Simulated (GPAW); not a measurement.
# CaO2 (I4/mmm): G0W0 on several meshes in GPAW

How does the mesh move the gap of CaO2 (I4/mmm)?

Calculated with GPAW 26.7.0; LDA and many-body steps on it, plane waves.

## 1. The starting structure

It takes space group I4/mmm (No. 139, tetragonal). The conventional cell has a = 3.280 Å, b = 3.280 Å, c = 6.715 Å, α = 90.00°, β = 90.00°, γ = 90.00°. Nearest to Ca lie 10 O at 2.44 to 2.61 Å. Nearest to O lie 1 O at 1.50 Å and 5 Ca at 2.44 to 2.61 Å. Farther neighbours and most contacts between anions are not listed.

As a file:

```cif
data_structure
_symmetry_space_group_name_H-M 'P 1'
_symmetry_Int_Tables_number 1
_cell_length_a 4.0808
_cell_length_b 4.0808
_cell_length_c 4.0808
_cell_angle_alpha 132.605
_cell_angle_beta 132.605
_cell_angle_gamma 69.275
_cell_volume 36.13
loop_
_atom_site_label
_atom_site_type_symbol
_atom_site_fract_x
_atom_site_fract_y
_atom_site_fract_z
_atom_site_occupancy
Ca1 Ca 0.50000 0.50000 0.00000 1
O2 O 0.88795 0.88795 0.00000 1
O3 O 0.11205 0.11205 0.00000 1
```

The cell and positions are those that the Materials Project relaxed with its own functionals (PBE, PBE+U or r2SCAN), kept fixed.

## 2. Empty states on the mesh, 4×4×4 mesh, 131 bands

This step: GPAW 26.7.0; DFT, LDA, plane waves, PAW.

The sums over transitions need many empty states on a uniform mesh; this step solves for them.

run.py

```python
import json
import numpy as np
from gpaw.mpi import world
from gpaw import GPAW

calc = GPAW('gs.gpw').fixed_density(kpts={'size': (4, 4, 4), 'gamma': True},
    parallel={'domain': 1, 'band': 1},
    txt='nscf.txt')
calc.diagonalize_full_hamiltonian(nbands=131)
calc.write('full.gpw', mode='all')
res = {}
kpts = calc.get_ibz_k_points()
res['kpts'] = kpts
res['eigenvalues'] = [calc.get_eigenvalues(kpt=k) for k in range(len(kpts))]
res['n_electrons'] = calc.get_number_of_electrons()

if world.rank == 0:
    with open('result.json', 'w') as f:
        json.dump(res, f, default=lambda x: x.tolist())
```

Started as:

```
> mpirun -n 4 gpaw python run.py
```

Numbers of over 12 decimals in the logs are rounded to 6 here.

Output:

```text
Diagonalizing LCAO Hamiltonian
Converting LCAO to pw mode
convergence criteria:
- Maximum integral of absolute [eigenst]ate change: 4e-08 eV^2 / valence electron
maximum number of iterations: 100

SCF iterations
|iter     |     time |      energy | eigst |  dens |
|iter:   1|  |             | +2.21 |       |
|iter:   2|  |             | +0.80 |       |
|iter:   3|  |             | -0.55 |       |
[...]
|iter:   8|  |             | -5.73 |       |
|iter:   9|  |             | -6.71 |       |
|iter:  10|  |             | -7.47c|       |
SCF steps: 10
  __  _  _
 | _ |_)|_||  |
 |__||  | ||/\| - 26.7.0

Input parameters:
  mode=PW(ecut=600.0),
  convergence={'density': 1e-06, 'bands': -3},
  gpts=array([24, 24, 24]),
  kpts=MonkhorstPack(size=(4, 4, 4), gamma=True),
  maxiter=100,
  nbands=18,
  occupations=Occupations(name='fermi-dirac', width=0.001, fixmagmom=False),
  parallel={'domain': 1, 'band': 1},
  xc=XC(name='LDA')
Matrix size: 1209x1209
# Writing to full.gpw (mode='all')
  [... matrices ...]

timing:  # [seconds]
  Total: 10.148  # ━━━━━━━━━━━━━━━━━━━━━━━━━━━━━━━━━━━━━━━━━━━━━━━━━━━━━━━━━━
```

Wall time 15 s (4 MPI ranks of Arm Neoverse V1, shared host); peak memory 1.1 GiB.

This step gave:

```
gap                                                           : 2.908 eV
k of the valence top                                          : 0.5, 0.5, 0.5
k of the conduction bottom                                    : 0.25, 0.25, -0.25
least direct gap                                              : 2.927 eV
k points computed                                             : 13
lowest point of the top converged band, above the valence top : 116.2992 eV
```

On this mesh the gap is 2.908 eV.

## 3. 4×4×4

Now the one-shot GW correction: screening in the RPA, then the self-energy of the levels asked for.

This step: G0W0 on LDA, plane waves, PAW.

run.py

```python
import json
import numpy as np
from gpaw.mpi import world
from gpaw.response.g0w0 import G0W0

gw = G0W0('full.gpw',
    filename='gw',
    kpts=[0, 4, 12],
    bands=(9, 13),
    ecut=39,
    nbands=19,
    integrate_gamma='WS',
    ppa=True)
gw.calculate()
res = {mode: {k: v for k, v in r.items() if k != 'sigma_eskwn'}
       for mode, r in gw.all_results.items()}

if world.rank == 0:
    with open('result.json', 'w') as f:
        json.dump(res, f, default=lambda x: x.tolist())
```

Started as:

```
> mpirun -n 4 gpaw python run.py
```

Output:

```text
Using integrator: PointIntegrator
FrequencyGridDescriptor(from 0.000+0.000j to 0.000+27.211j eV, 2 points)
Nonperiodic BCs:  [False False False]
Using integrator: PointIntegrator
FrequencyGridDescriptor(from 0.000+0.000j to 0.000+27.211j eV, 2 points)
Nonperiodic BCs:  [False False False]
  ___  _ _ _
 |   || | | |
 | | || | | |
 |__ ||_____|
 |___|

BZ k-points: Symmetries present (total): 16

  [... matrices ...]
64 k-points: 4 x 4 x 4 Monkhorst-Pack grid + [1/8,1/8,1/8]
13 k-points in the irreducible part of the Brillouin zone
       k-points in crystal coordinates                weights
   0:     0.00000000    0.00000000    0.00000000          1/64
   1:     0.25000000   -0.25000000    0.00000000          4/64
   2:     0.25000000   -0.25000000    0.25000000          4/64
   3:     0.25000000    0.00000000    0.00000000          8/64
   4:     0.25000000    0.25000000   -0.25000000          2/64
   5:     0.25000000    0.25000000    0.25000000          2/64
   6:     0.50000000    0.00000000    0.25000000          8/64
   7:     0.50000000    0.00000000    0.50000000          4/64
   8:     0.50000000    0.25000000    0.25000000         16/64
   9:     0.50000000    0.25000000    0.50000000          8/64
          ...
  12:     0.50000000    0.50000000    0.50000000          1/64

Distributing spins, k-points and bands (1 x 3 x 4) over 4 processes
Number of blocks: 1

Quasi particle states:
k-points (IBZ indices): [0, 4, 12]
Band range: (9, 13)
  [... matrices ...]
Computational parameters:
Plane wave cut-off: 39 eV
Number of bands: 19
Coulomb cutoff: None
Broadening: 0.1 eV

fxc modes: GW
Kernel: RPA
Using Godby-Needs plasmon-pole approximation:
  Fitting energy: i*E0, E0 = 1.000 Hartree
Summing all q:

Calculating screened Coulomb potential
No Coulomb truncation
FrequencyGridDescriptor(from 0.000+0.000j to 0.000+27.211j eV, 2 points)
Removing empty qpoint cache files...

Calculating chi0 body with:
    Ground state adapter containing:
    Number of spins: 1
    Number of kpoints: 64
    Number of irreducible kpoints: 13
    Number of completely occupied states: 11
    Number of partially occupied states: 11
    Occupied states memory: 2.3203125 M / cpu

    Linear response parametrization:
    q_c: [0.0, 0.0, 0.0]
    Number of frequency points: 2
    Planewave cutoff: 39.0
    Number of bands: 19
    Number of planewaves: 15
    Broadening (eta): 1e-06
    comm.size: 4
    kncomm.size: 4
    blockcomm.size: 1

    Memory estimate of potentially large arrays:
        chi0_wGG: 0.00686646 M / cpu
Integrating chi0 body.

Symmetries of q_c:
    Direct symmetries (Uq -> q): 16
    Indirect symmetries (TUq -> q): 0
In total 16 allowed symmetries.

  [... matrices ...]
13 groups of equivalent kpoints. 79.6875% reduction.

Integral kind: response function
Integrating chi0 head and wings.

Symmetries of q_c:
    Direct symmetries (Uq -> q): 16
    Indirect symmetries (TUq -> q): 0
In total 16 allowed symmetries.

  [... matrices ...]
13 groups of equivalent kpoints. 79.6875% reduction.

Integral kind: response function wings

Calculating chi0 body with:
    Ground state adapter containing:
    Number of spins: 1
    Number of kpoints: 64
    Number of irreducible kpoints: 13
    Number of completely occupied states: 11
    Number of partially occupied states: 11
    Occupied states memory: 2.3203125 M / cpu

    Linear response parametrization:
[... the further q-points ...]

Results:
f:      Occupation numbers
eps:     KS-eigenvalues [eV]
vxc:     KS vxc [eV]
exx:     Exact exchange [eV]
sigma:   Self-energies [eV]
dsigma:  Self-energy derivatives
Z:       Renormalization factors
qp:      QP-energies [eV]

k-point 0 (0): (0.000, 0.000, 0.000)                GW
band       f     eps     vxc     exx   sigma  dsigma       Z      qp
                                                                   GW
   9   1.000   3.869 -19.742 -25.346   4.694  -0.287   0.777   3.162
  10   1.000   3.869 -19.742 -25.346   4.694  -0.287   0.777   3.162
  11   0.000   8.555 -14.399  -7.079  -2.991  -0.170   0.855  12.255
  12   0.000   9.425 -22.223 -14.053  -3.635  -0.176   0.850  13.280

k-point 1 (4): (0.250, 0.250, -0.250)                GW
band       f     eps     vxc     exx   sigma  dsigma       Z      qp
                                                                   GW
   9   1.000   4.482 -20.700 -26.225   4.680  -0.271   0.787   3.818
  10   1.000   4.482 -20.700 -26.225   4.680  -0.271   0.787   3.818
[...]
k-point 2 (12): (0.500, 0.500, 0.500)                GW
band       f     eps     vxc     exx   sigma  dsigma       Z      qp
                                                                   GW
[...]
10   1.000   5.019 -21.534 -27.003   4.672  -0.265   0.790   4.390
  11   0.000   7.946 -13.550  -6.672  -2.899  -0.165   0.858  11.362
  12   0.000   7.952 -19.783 -12.929  -3.134  -0.244   0.804  10.942
```

Run time: 12 s. Hardware: 4 MPI ranks; peak memory 1 GiB; 49 s of CPU time.

This step gave:

- G0W0 gap on the points computed: 6.552 eV
- least direct G0W0 gap on the computed points: 6.552 eV
- Z at the valence top: 0.7905
- Z at the conduction bottom: 0.8039
- starting gap on the mesh: 2.908 eV
- k of the valence top: 0.5, 0.5, 0.5
- k of the conduction bottom: 0.5, 0.5, 0.5

The gap on the mesh goes from 2.91 eV to 6.55 eV, a correction of +3.64 eV.

## 4. Empty states on the mesh, 6×6×6 mesh, 29 bands

This step: DFT, LDA, plane waves, PAW.

run.py

```python
import json
import numpy as np
from gpaw.mpi import world
from gpaw import GPAW

calc = GPAW('gs.gpw').fixed_density(kpts={'size': (6, 6, 6), 'gamma': True},
    nbands=35,
    convergence={'bands': 29},
    txt='nscf.txt')
calc.write('full.gpw', mode='all')
res = {}
kpts = calc.get_ibz_k_points()
res['kpts'] = kpts
res['eigenvalues'] = [calc.get_eigenvalues(kpt=k) for k in range(len(kpts))]
res['n_electrons'] = calc.get_number_of_electrons()

if world.rank == 0:
    with open('result.json', 'w') as f:
        json.dump(res, f, default=lambda x: x.tolist())
```

Started as:

```
> mpirun -n 4 gpaw python run.py
```

Output:

```text
Diagonalizing LCAO Hamiltonian
Converting LCAO to pw mode
convergence criteria:
- Maximum integral of absolute [eigenst]ate change: 4e-08 eV^2 / valence electron
maximum number of iterations: 100

SCF iterations
|iter     |     time |      energy | eigst |  dens |
|iter:   1|  |             | +3.38 |       |
|iter:   2|  |             | +1.51 |       |
|iter:   3|  |             | -0.48 |       |
[...]
|iter:   7|  |             | -6.65 |       |
|iter:   8|  |             | -7.38 |       |
|iter:   9|  |             | -8.02c|       |
SCF steps: 9
  __  _  _
 | _ |_)|_||  |
 |__||  | ||/\| - 26.7.0

Input parameters:
  mode=PW(ecut=600.0),
  convergence={'bands': 29},
  gpts=array([24, 24, 24]),
  kpts=MonkhorstPack(size=(6, 6, 6), gamma=True),
  maxiter=100,
  nbands=35,
  occupations=Occupations(name='fermi-dirac', width=0.001, fixmagmom=False),
  parallel={},
  xc=XC(name='LDA')
# Writing to full.gpw (mode='all')
  [... matrices ...]

timing:  # [seconds]
  Total: 0.040  # ━━━━━━━━━━━━━━━━━━━━━━━━━━━━━━━━━━━━━━━━━━━━━━━━━━━━━━━━━━━
```

Run time: 9.7 s. Hardware: 4 MPI ranks; peak memory 0.7 GiB; 39 s of CPU time.

This step gave:

```yaml
gap: 2.735 eV
k_of_the_valence_top: 0.5, 0.5, 0.5
k_of_the_conduction_bottom: 0.3333, 0.3333, -0.3333
least_direct_gap: 2.927 eV
k_points_computed: 30
lowest_point_of_the_top_converged_band_above_the_valence_top: 27.05 eV
```

On this mesh the gap is 2.735 eV.

## 5. 6×6×6

This step: G0W0 on LDA, plane waves, PAW.

run.py

```python
import json
import numpy as np
from gpaw.mpi import world
from gpaw.response.g0w0 import G0W0

gw = G0W0('full.gpw',
    filename='gw',
    kpts=[0, 14, 29],
    bands=(9, 13),
    ecut=39,
    nbands=19,
    integrate_gamma='WS',
    ppa=True)
gw.calculate()
res = {mode: {k: v for k, v in r.items() if k != 'sigma_eskwn'}
       for mode, r in gw.all_results.items()}

if world.rank == 0:
    with open('result.json', 'w') as f:
        json.dump(res, f, default=lambda x: x.tolist())
```

Started as:

```
> mpirun -n 4 gpaw python run.py
```

Output:

```text
Using integrator: PointIntegrator
FrequencyGridDescriptor(from 0.000+0.000j to 0.000+27.211j eV, 2 points)
Nonperiodic BCs:  [False False False]
Using integrator: PointIntegrator
FrequencyGridDescriptor(from 0.000+0.000j to 0.000+27.211j eV, 2 points)
Nonperiodic BCs:  [False False False]
  ___  _ _ _
 |   || | | |
 | | || | | |
 |__ ||_____|
 |___|

BZ k-points: Symmetries present (total): 16

  [... matrices ...]
216 k-points: 6 x 6 x 6 Monkhorst-Pack grid + [1/12,1/12,1/12]
30 k-points in the irreducible part of the Brillouin zone
       k-points in crystal coordinates                weights
   0:     0.00000000    0.00000000    0.00000000          1/216
   1:     0.16666667   -0.16666667    0.00000000          4/216
   2:     0.16666667   -0.16666667    0.16666667          4/216
[...]
9:     0.33333333   -0.16666667    0.16666667          8/216
          ...
  29:     0.50000000    0.50000000    0.50000000          1/216

Distributing spins, k-points and bands (1 x 3 x 4) over 4 processes
Number of blocks: 1

Quasi particle states:
k-points (IBZ indices): [0, 14, 29]
Band range: (9, 13)
  [... matrices ...]
Computational parameters:
Plane wave cut-off: 39 eV
Number of bands: 19
Coulomb cutoff: None
Broadening: 0.1 eV

fxc modes: GW
Kernel: RPA
Using Godby-Needs plasmon-pole approximation:
  Fitting energy: i*E0, E0 = 1.000 Hartree
Summing all q:

Calculating screened Coulomb potential
No Coulomb truncation
FrequencyGridDescriptor(from 0.000+0.000j to 0.000+27.211j eV, 2 points)
Removing empty qpoint cache files...

Calculating chi0 body with:
    Ground state adapter containing:
    Number of spins: 1
    Number of kpoints: 216
    Number of irreducible kpoints: 30
    Number of completely occupied states: 11
[...]
kncomm.size: 4
    blockcomm.size: 1

    Memory estimate of potentially large arrays:
        chi0_wGG: 0.00686646 M / cpu
Integrating chi0 body.

Symmetries of q_c:
    Direct symmetries (Uq -> q): 16
    Indirect symmetries (TUq -> q): 0
In total 16 allowed symmetries.

  [... matrices ...]
30 groups of equivalent kpoints. 86.111111% reduction.

Integral kind: response function
Integrating chi0 head and wings.

Symmetries of q_c:
    Direct symmetries (Uq -> q): 16
    Indirect symmetries (TUq -> q): 0
In total 16 allowed symmetries.

  [... matrices ...]
30 groups of equivalent kpoints. 86.111111% reduction.

Integral kind: response function wings

Calculating chi0 body with:
    Ground state adapter containing:
    Number of spins: 1
    Number of kpoints: 216
    Number of irreducible kpoints: 30
    Number of completely occupied states: 11
    Number of partially occupied states: 11
[... the further q-points ...]

Results:
f:      Occupation numbers
eps:     KS-eigenvalues [eV]
vxc:     KS vxc [eV]
exx:     Exact exchange [eV]
sigma:   Self-energies [eV]
dsigma:  Self-energy derivatives
Z:       Renormalization factors
qp:      QP-energies [eV]

k-point 0 (0): (0.000, 0.000, 0.000)                GW
band       f     eps     vxc     exx   sigma  dsigma       Z      qp
                                                                   GW
   9   1.000   3.869 -19.742 -25.342   4.689  -0.280   0.781   3.158
  10   1.000   3.869 -19.742 -25.342   4.689  -0.280   0.781   3.158
  11   0.000   8.555 -14.399  -7.085  -2.994  -0.169   0.856  12.252
[...]
k-point 1 (14): (0.333, 0.333, -0.333)                GW
band       f     eps     vxc     exx   sigma  dsigma       Z      qp
                                                                   GW
[...]
k-point 2 (29): (0.500, 0.500, 0.500)                GW
band       f     eps     vxc     exx   sigma  dsigma       Z      qp
                                                                   GW
[...]
11   0.000   7.946 -13.550  -6.679  -2.900  -0.164   0.859  11.358
  12   0.000   7.952 -19.783 -12.941  -3.124  -0.246   0.803  10.937
```

Run time: 47 s. Hardware: 4 MPI ranks; peak memory 1.6 GiB; 3.1 min of CPU time.

Numbers from this step:

```
G0W0 gap on the points computed              : 6.367 eV
least direct G0W0 gap on the computed points : 6.545 eV
Z at the valence top                         : 0.7894
Z at the conduction bottom                   : 0.8094
starting gap on the mesh                     : 2.735 eV
k of the valence top                         : 0.5, 0.5, 0.5
k of the conduction bottom                   : 0.3333, 0.3333, -0.3333
```

Against G0W0 in GPAW (4×4×4 mesh, 19 bands, screening to 39 eV, Godby-Needs plasmon pole), the gap moves by −0.185 eV.

## 6. The runs together

Times are wall times on 4 MPI ranks of Arm Neoverse V1, shared host, good to a factor of about two.

```
  run   mesh  bands  screening cutoff (eV)  DFT gap (eV)  gap on the mesh (eV)  direct (eV)  time
4×4×4  4×4×4     19                     39         2.908                 6.552        6.552  12 s
6×6×6  6×6×6     19                     39         2.735                 6.367        6.545  47 s
```

## 7. Summary of results

```
4×4×4        : 6.552 eV
6×6×6        : 6.367 eV
known limits : not at the basis limit; coarse k mesh
```

In words: 6×6×6: −0.185 eV against 4×4×4, −0.172 eV of it in the start. Bands and cutoff are finite, so the gap is not at the basis limit. The miss can reach some tenths of an eV and take either sign; the mesh is an error of its own. These stock PAW sets were not made for GW. In the G0W0 runs levels were corrected at 3 k points alone, so a gap called «on the mesh» is the least over those, and an edge elsewhere would be missed. A denser mesh or path gives a starting gap of 2.73 eV: the GW mesh misses a band edge, so its gaps are not the fundamental one. The 4×4×4 mesh is coarse for this cell, which bears on the long-range parts of exchange and screening. Mesh or cutoff lie under what a gap needs, so these runs test behaviour and cost; their gaps are not to be quoted.

[Paths, hosts, dates, memory and timing lines, banners, echoed tables and standing remarks are left out of the program output.]

[Logs are printed without paths, hosts, clocks, repeated set-up lines and the standing remarks that a program may print on its own settings, such as how far it seeks lower states.]

[Runs of the session that timed out or met a known fault of the program may be left out.]

[Hosts, paths, dates, database ids (printed as entryN), source tags and the programs' standing remarks are cut or masked in the printed files.]
